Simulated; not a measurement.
## I-4 (COD entry) Al2CdS4, size series (112 atoms) under strain

How stiff is I-4 (COD entry) Al2CdS4, size series (112 atoms), and how do its levels respond to strain?

Main program and level: unnamed code; Kohn-Sham DFT, PBE, PAW (set soft_1), plane waves.

## (1) The structure

The cell holds 112 atoms: 32 Al, 16 Cd and 64 S. Its edges and angles: a = 11.128 Å, b = 11.128 Å, c = 20.640 Å, α = 90.0°, β = 90.0°, γ = 90.0°. It derives from Al2CdS4 (I-4, COD entry), repeated 2×2×2. I-4 (COD entry) Al2CdS4 (cell 5.564, 5.564, 10.32, 90, 90, 90), 2 x 2 x 2 conventional cells; every coordinate displaced by a Gaussian of 0.08 Å.

What the set-up can't give: The Brillouin zone is sampled at Γ only.

## (2) Single point at the start

The forces at the start show how far the geometry lies from a minimum of this functional.

The input, input.yaml:

```yaml
crystal:
  lattice:
    - [11.128, 0.0, 0.0]
    - [0.0, 11.128, 0.0]
    - [0.0, 0.0, 20.64]
  atoms:
    - { symbol: Al, position: [0.00761, 0.25193, 0.1261] }
    - { symbol: Al, position: [0.24717, 0.99757, 0.37622] }
    - { symbol: Al, position: [0.01222, 0.00187, 0.99458] }
    - { symbol: Al, position: [0.24541, 0.24954, 0.24399] }
    - { symbol: Cd, position: [0.2492, 0.25611, 0.99879] }
    - { symbol: Cd, position: [0.99832, 0.99383, 0.25264] }
    - { symbol: S, position: [0.13999, 0.11753, 0.06518] }
    - { symbol: S, position: [0.38062, 0.38684, 0.05924] }
    - { symbol: S, position: [0.12336, 0.387, 0.43542] }
    - { symbol: S, position: [0.36543, 0.12688, 0.43403] }
    - { symbol: S, position: [0.36116, 0.36889, 0.3091] }
    - { symbol: S, position: [0.11665, 0.13245, 0.30517] }
    - { symbol: S, position: [0.37323, 0.1298, 0.18515] }
    - { symbol: S, position: [0.1304, 0.37355, 0.17767] }
    - { symbol: Al, position: [0.99817, 0.25574, 0.62531] }
    - { symbol: Al, position: [0.24261, 0.98746, 0.88007] }
    - { symbol: Al, position: [0.00519, 0.00063, 0.50764] }
    - { symbol: Al, position: [0.25757, 0.266, 0.75008] }
    - { symbol: Cd, position: [0.25418, 0.24919, 0.50582] }
    - { symbol: Cd, position: [0.99843, 0.99635, 0.74982] }
    - { symbol: S, position: [0.13143, 0.11549, 0.56248] }
    - { symbol: S, position: [0.36916, 0.37919, 0.5713] }
    - { symbol: S, position: [0.12607, 0.37157, 0.92929] }
    - { symbol: S, position: [0.37072, 0.12484, 0.93512] }
    - { symbol: S, position: [0.37637, 0.3793, 0.82221] }
    - { symbol: S, position: [0.11905, 0.12501, 0.81966] }
    - { symbol: S, position: [0.36959, 0.12584, 0.68518] }
    - { symbol: S, position: [0.1311, 0.37021, 0.67993] }
    - { symbol: Al, position: [0.99777, 0.74839, 0.12629] }
    - { symbol: Al, position: [0.27072, 0.48138, 0.37829] }
    - { symbol: Al, position: [0.00048, 0.50661, 0.00065] }
    - { symbol: Al, position: [0.26489, 0.74612, 0.24304] }
    - { symbol: Cd, position: [0.25763, 0.7473, 0.00141] }
    - { symbol: Cd, position: [0.99152, 0.50068, 0.24341] }
    - { symbol: S, position: [0.1337, 0.6271, 0.06759] }
    - { symbol: S, position: [0.37313, 0.88354, 0.06556] }
    - { symbol: S, position: [0.12212, 0.86333, 0.43775] }
    - { symbol: S, position: [0.37711, 0.6225, 0.43739] }
    - { symbol: S, position: [0.37033, 0.87165, 0.3141] }
    - { symbol: S, position: [0.12081, 0.63686, 0.31306] }
    - { symbol: S, position: [0.35913, 0.62447, 0.18928] }
    - { symbol: S, position: [0.1357, 0.87819, 0.17712] }
    - { symbol: Al, position: [0.0032, 0.74252, 0.62099] }
    - { symbol: Al, position: [0.25219, 0.49984, 0.87248] }
    - { symbol: Al, position: [0.99494, 0.50373, 0.50055] }
    - { symbol: Al, position: [0.25601, 0.75406, 0.74746] }
    - { symbol: Cd, position: [0.24591, 0.75671, 0.50138] }
    - { symbol: Cd, position: [0.99359, 0.49901, 0.75442] }
    - { symbol: S, position: [0.11097, 0.6163, 0.56557] }
    - { symbol: S, position: [0.3746, 0.8815, 0.56889] }
    - { symbol: S, position: [0.11098, 0.88011, 0.93394] }
    - { symbol: S, position: [0.38121, 0.62352, 0.93552] }
    - { symbol: S, position: [0.38235, 0.85505, 0.81063] }
    - { symbol: S, position: [0.12338, 0.63919, 0.81075] }
    - { symbol: S, position: [0.36624, 0.62215, 0.67874] }
    - { symbol: S, position: [0.12715, 0.87359, 0.6856] }
    - { symbol: Al, position: [0.50902, 0.24944, 0.12432] }
    - { symbol: Al, position: [0.74479, 0.99788, 0.37835] }
    - { symbol: Al, position: [0.49112, 0.00195, 0.00159] }
    - { symbol: Al, position: [0.75381, 0.2591, 0.24358] }
    - { symbol: Cd, position: [0.75161, 0.25241, 0.00218] }
    - { symbol: Cd, position: [0.49425, 0.99039, 0.24556] }
    - { symbol: S, position: [0.61764, 0.11992, 0.06652] }
    - { symbol: S, position: [0.87282, 0.38528, 0.06277] }
    - { symbol: S, position: [0.6038, 0.36183, 0.43487] }
    - { symbol: S, position: [0.87939, 0.12243, 0.43418] }
    - { symbol: S, position: [0.87438, 0.36981, 0.31568] }
    - { symbol: S, position: [0.61831, 0.12925, 0.31954] }
    - { symbol: S, position: [0.85242, 0.13026, 0.19035] }
    - { symbol: S, position: [0.62087, 0.37646, 0.18438] }
    - { symbol: Al, position: [0.50177, 0.23762, 0.63031] }
    - { symbol: Al, position: [0.74703, 0.00762, 0.88055] }
    - { symbol: Al, position: [0.49866, 0.00759, 0.50026] }
    - { symbol: Al, position: [0.75018, 0.23811, 0.75191] }
    - { symbol: Cd, position: [0.74641, 0.2582, 0.50308] }
    - { symbol: Cd, position: [0.49387, 0.997, 0.75118] }
    - { symbol: S, position: [0.62818, 0.12366, 0.56806] }
    - { symbol: S, position: [0.87444, 0.38419, 0.56339] }
    [... 28 atom lines left out ...]
    - { symbol: S, position: [0.63486, 0.87655, 0.94197] }
    - { symbol: S, position: [0.87646, 0.61635, 0.93347] }
    - { symbol: S, position: [0.87108, 0.87113, 0.81869] }
    - { symbol: S, position: [0.63156, 0.63244, 0.80873] }
    - { symbol: S, position: [0.86355, 0.63557, 0.68095] }
    - { symbol: S, position: [0.62703, 0.8746, 0.6856] }
kpoints:
  mp_grid: { grid: [1, 1, 1] }
hamiltonian:
  xc: pbe
  pseudopotentials: { kind: paw, paw: { folder: soft_1 } }
scf:
  occupations: { method: gaussian, width: 0.05 }
output:
  forces: true
```

Started as:

```
> dft run input.yaml --threads 4 --pin off --max-ram 15872MiB --backend cpu --events-out ev --progress --plain --runs-dir out
```

Numbers of over 12 decimals in the logs are rounded to 6 here.

Output:

```text
[...]
Pseudopotentials: kind: paw
Pseudopotential: Al, paw, valence charge 3, recommended cutoff 420 eV (normal), soft_1/Al.paw
Pseudopotential: Cd, paw, valence charge 20, recommended cutoff 420 eV (normal), soft_1/Cd.paw
Pseudopotential: S, paw, valence charge 6, recommended cutoff 420 eV (normal), soft_1/S.paw
[... 5 lines on functional and potentials left out ...]
Crystal: 112 atoms, lattice volume = 2555.900 Å³
Basis set: ecut = 420 eV, 49985 PW (Γ), exchange–correlation on 150×150×288 points (8 copies of the dense FFT grid, shifted against one another)
Bands: 512, of which v1, the nominal top of the filled ones, is band 400 counted from 1 (399 counted from 0)
Symmetry: 1 space group operations
Space group: P1 (ITA 1), of the structure as read, at distance tolerance 1.4e-4 Å
k-points: 1
[... 7 lines on functional and potentials left out ...]
Initial density: superposition of atomic densities (chi_scale 0.1, normalization cell, long waves kept (reshape's long-wave potential 0.09 eV rms))
Initial wavefunctions: pseudopotential atomic-orbital guess
[...]
SCF iter   1: F=—  HF=-207113.974278 eV  |F-HF|=—  |Δ(HF+E_count)|=         —  Δρ=4.36e-2  dr2=5.93e1  ethr=3.10e-3  ⟨swp⟩=7.0  Hψ=2391  notcnv=0  defer=69
preconditioner: auto → Resta (q_TF=auto, 2.248 Å⁻¹)  ε∞=4.1  [insulator: Δε(μ)=2.445 eV  Ē_g=10.886 eV  σ=0.050 eV  W_gap=1.00  n_scr=490 (ndim 8)  ℏωp=19.0 eV  f_vac=0.000  D(μ)=0.00/eV (n_scr^D=0)  ε∞_Penn≈4.1]
SCF iter   2: F=—  HF=-207098.546885 eV  |F-HF|=—  |Δ(HF+E_count)|=    1.54e1  Δρ=1.86e-2  dr2=9.79e0  ethr=3.10e-3  ⟨swp⟩=3.0  Hψ=989  notcnv=0  defer=104
SCF iter   3: F=—  HF=-207096.978984 eV  |F-HF|=—  |Δ(HF+E_count)|=    1.57e0  Δρ=6.89e-3  dr2=1.16e0  ethr=1.22e-3  ⟨swp⟩=2.0  Hψ=608  notcnv=0  defer=104
SCF iter   4: F=—  HF=-207097.061958 eV  |F-HF|=—  |Δ(HF+E_count)|=   8.30e-2  Δρ=1.64e-3  dr2=7.13e-2  ethr=1.45e-4  ⟨swp⟩=4.0  Hψ=872  notcnv=0  defer=103
SCF iter   5: F=—  HF=-207097.103441 eV  |F-HF|=—  |Δ(HF+E_count)|=   4.15e-2  Δρ=4.67e-4  dr2=6.19e-3  ethr=8.91e-6  ⟨swp⟩=2.0  Hψ=772  notcnv=0  defer=55
automatic band count: iteration 5 solves 464 bands in place of 512: the levels show a gap, and the empty bands left out lie too high to hold charge; the band table lists the bands solved (type scf.n_extra_bands for more)
SCF iter   6: F=—  HF=-207097.113682 eV  |F-HF|=—  |Δ(HF+E_count)|=   1.02e-2  Δρ=1.16e-4  dr2=4.58e-4  ethr=7.73e-7  ⟨swp⟩=2.0  Hψ=771  notcnv=0  defer=55
SCF iter   7: F=—  HF=-207097.114462 eV  |F-HF|=—  |Δ(HF+E_count)|=   7.81e-4  Δρ=5.07e-5  dr2=5.16e-5  ethr=5.72e-8  ⟨swp⟩=2.0  Hψ=801  notcnv=0  defer=55
SCF iter   8: F=—  HF=-207097.113381 eV  |F-HF|=—  |Δ(HF+E_count)|=   1.08e-3  Δρ=1.79e-5  dr2=6.52e-6  ethr=6.45e-9  ⟨swp⟩=2.0  Hψ=861  notcnv=0  defer=55
SCF iter   9: F=—  HF=-207097.113383 eV  |F-HF|=—  |Δ(HF+E_count)|=   2.46e-6  Δρ=3.61e-6  dr2=3.78e-7  ethr=8.15e-10  ⟨swp⟩=2.0  Hψ=806  notcnv=0  defer=55
SCF iter  10: F=-207097.113384 eV  HF=-207097.113384 eV  |F-HF|=4.09e-8  |Δ(HF+E_count)|=   6.73e-7  Δρ=9.38e-7  dr2=3.16e-8  ethr=1.25e-11  ⟨swp⟩=4.0  Hψ=1537  notcnv=0
SCF 1 converged in 10 iterations: F = -207097.113384 eV  dr2 = 3.16e-8
[...]
SCF converged after 10 iterations
Free energy (F): -207097.113384 eV
Harris-Foulkes:  -207097.113384 eV  (|F-HF|=4.09e-8)
Internal energy: -207097.113384 eV  (E = F + TS)
E sigma→0 (E₀):  -207097.113384 eV
Fermi energy:    6.002287 eV
--- Per-component energies (eV) ---
[...]
Σ components = -207097.113384   (vs F -207097.113384, Δ=0.00e0)
--- Forces (eV/Å), atoms counted from 1 ---
  atom   1  Al    -1.15743851    -0.87365142    -0.60030317
  atom   2  Al    -0.66802717    -0.22075661    -0.44289886
  atom   3  Al    -1.44428875     0.81747195     1.77804809
  atom   4  Al    -0.28805695    -0.40364909     0.01750295
[...]
atom 112  S      0.56240806    -1.19299833    -0.75709229
  max |Σ_I F_I| component: 2.96e-5 eV/Å
```

Run time: 39 s. Hardware: 4 threads of Arm Neoverse V1, shared host; peak memory 3.4 GiB; 2.5 min of CPU time.

The column dr2 measures how far the density is from self-consistency, as an energy; F and HF (Harris–Foulkes) agree once it is small.

The r.m.s. force at the start is 1.2 eV/Å.

## (3) Cell and atoms relaxed

The cell is relaxed with the atoms, since the starting lattice needn't suit this functional.

The input, input.yaml:

```yaml
crystal:
  lattice:
    - [11.128, 0.0, 0.0]
    - [0.0, 11.128, 0.0]
    - [0.0, 0.0, 20.64]
  atoms:
    [... the 112 atom lines of step 2 ...]
kpoints:
  mp_grid: { grid: [1, 1, 1] }
hamiltonian:
  xc: pbe
  pseudopotentials: { kind: paw, paw: { folder: soft_1 } }
scf:
  occupations: { method: gaussian, width: 0.05 }
output:
  forces: true
relax:
  f_tol: 0.05
  max_steps: 150
  cell: {}
```

Output:

```text
[...]
Crystal: 112 atoms, lattice volume = 2555.900 Å³
Basis set: ecut = 420 eV, 49985 PW (Γ), exchange–correlation on 150×150×288 points (8 copies of the dense FFT grid, shifted against one another)
Bands: 512, of which v1, the nominal top of the filled ones, is band 400 counted from 1 (399 counted from 0)
Symmetry: 1 space group operations
[...]
k-points: 1
[...]
SCF iter   1: F=—  HF=-207113.974278 eV  |F-HF|=—  |Δ(HF+E_count)|=         —  Δρ=4.36e-2  dr2=5.93e1  ethr=3.10e-3  ⟨swp⟩=7.0  Hψ=2391  notcnv=0  defer=69
[...]
SCF iter   9: F=—  HF=-207097.113383 eV  |F-HF|=—  |Δ(HF+E_count)|=   2.18e-6  Δρ=3.67e-6  dr2=3.89e-7  ethr=8.54e-10  ⟨swp⟩=2.0  Hψ=806  notcnv=0  defer=103
SCF iter  10: F=-207097.113384 eV  HF=-207097.113384 eV  |F-HF|=4.26e-8  |Δ(HF+E_count)|=   6.94e-7  Δρ=9.63e-7  dr2=3.34e-8  ethr=1.25e-11  ⟨swp⟩=4.0  Hψ=1585  notcnv=0
SCF 1 converged in 10 iterations: F = -207097.113384 eV  dr2 = 3.34e-8
[...]
relax step   1: F+E_penalty+E_count = -207097.11338421 eV  Δ(F+E_penalty+E_count) = +0.000e0 eV  max|allowed force component| = 3.516e0 eV/Å  Δτ_max = 0.0000 Å  P = +1.008 GPa  Ω = 2555.900 Å³  (10 SCF iters, dr2 threshold 1.00e-7 eV, accepted)
[...]
relax step   2: F+E_penalty+E_count = -207110.51685851 eV  Δ(F+E_penalty+E_count) = -1.340e1 eV  max|allowed force component| = 1.334e0 eV/Å  Δτ_max = 0.1948 Å  P = -0.223 GPa  Ω = 2575.773 Å³  energy of the carried Pulay correction = -2.351e-3 eV  (7 SCF iters, dr2 threshold 1.12e-5 eV, accepted)
[...]
relax step   3: F+E_penalty+E_count = -207113.84339467 eV  Δ(F+E_penalty+E_count) = -3.327e0 eV  max|allowed force component| = 1.193e-1 eV/Å  Δτ_max = 0.2000 Å  P = -0.109 GPa  Ω = 2610.388 Å³  energy of the carried Pulay correction = -6.403e-3 eV  (7 SCF iters, dr2 threshold 1.12e-5 eV, accepted)
[...]
relax step   4: F+E_penalty+E_count = -207113.90826201 eV  Δ(F+E_penalty+E_count) = -6.487e-2 eV  max|allowed force component| = 2.706e-2 eV/Å  Δτ_max = 0.0418 Å  P = +0.024 GPa  Ω = 2614.687 Å³  energy of the carried Pulay correction = -6.903e-3 eV  (7 SCF iters, dr2 threshold 8.90e-7 eV, accepted)
[...]
relax step   5: F+E_penalty+E_count = -207113.91188412 eV  Δ(F+E_penalty+E_count) = -3.622e-3 eV  max|allowed force component| = 5.261e-3 eV/Å  Δτ_max = 0.0076 Å  P = +0.002 GPa  Ω = 2614.180 Å³  energy of the carried Pulay correction = -6.844e-3 eV  (7 SCF iters, dr2 threshold 1.31e-8 eV, accepted)
[...]
relax step   6: F+E_penalty+E_count = -207113.91913934 eV  Δ(F+E_penalty+E_count) = -7.255e-3 eV  max|allowed force component| = 5.261e-3 eV/Å  Δτ_max = 0.0000 Å  P = +0.004 GPa  Ω = 2614.180 Å³  stress off target by 1.07e-2 GPa  SCF on the basis re-selected at this cell (its energy is not comparable with the rows above)  (5 SCF iters)
basis re-selected at this cell: Δ(F+E_penalty+E_count) = -7.255e-3 eV, ΔP = +0.002 GPa vs the last step (what re-selecting the basis moved, of the pressure what is left beyond the Pulay correction that the steps carried, after the strain that the cell walked since its last selection, [...]
SCF converged after 5 iterations
Free energy (F): -207113.919139 eV
[...]
Internal energy: -207113.919139 eV  (E = F + TS)
E sigma→0 (E₀):  -207113.919139 eV
Fermi energy:    5.372106 eV
[...]
Σ components = -207113.919139   (vs F -207113.919139, Δ=0.00e0)
--- Forces (eV/Å), atoms counted from 1 ---
  atom   1  Al    -0.00038294    -0.00196382    -0.00351922
  atom   2  Al     0.00029516     0.00102671    -0.00075841
  atom   3  Al    -0.00118352     0.00027849    -0.00121590
  atom   4  Al     0.00163132     0.00067612    -0.00161899
[...]
atom 112  S     -0.00123518     0.00200717    -0.00375059
  max |Σ_I F_I| component: 3.66e-6 eV/Å
--- Stress (GPa, compression-positive) ---
        0.005674       0.001034      -0.001000
        0.001033       0.010477       0.000855
       -0.001000       0.000855      -0.004532
  P = ⅓ Tr σ = 0.0039 GPa (0.039 kbar)
--- Relaxed structure (5 steps of the walk, 5 accepted, 1 SCFs on fresh bases) ---
  F+E_penalty+E_count = -207113.91913934 eV   max|allowed force component| = 5.261e-3 eV/Å   (the final SCF, on the basis selected at the relaxed cell)
  cell:  # Å, volume = 2614.1796 Å³
    - [11.289770, 9.616939520581715e-5, 8.253838479266542e-5]
    - [9.616939520581715e-5, 11.287494, -1.765823862745136e-5]
    - [0.000153091, -3.275216078995291e-5, 20.514115]
  atoms:
    - { symbol: Al, position: [-0.00112656, 0.250348, 0.125010] }
    - { symbol: Al, position: [0.248828, 1.000297, 0.375007] }
    - { symbol: Al, position: [-0.00111838, 0.000343779, 0.999956] }
    - { symbol: Al, position: [0.248878, 0.250300, 0.250017] }
[...]
- { symbol: S, position: [0.630407, 0.860059, 0.683243] }
```

Elapsed: 3.5 min, on 4 threads; peak memory 3.5 GiB.

The relaxation converged after 5 steps, with a largest force component of 0.0053 eV/Å.

(Part 1 of 3 ends here.)

[Logs are printed without paths, hosts, clocks, repeated set-up lines and the standing remarks that a program may print on its own settings, such as how far it seeks lower states.]

[Hosts, paths, dates, database ids (printed as entryN), source tags and the programs' standing remarks are cut or masked in the printed files.]
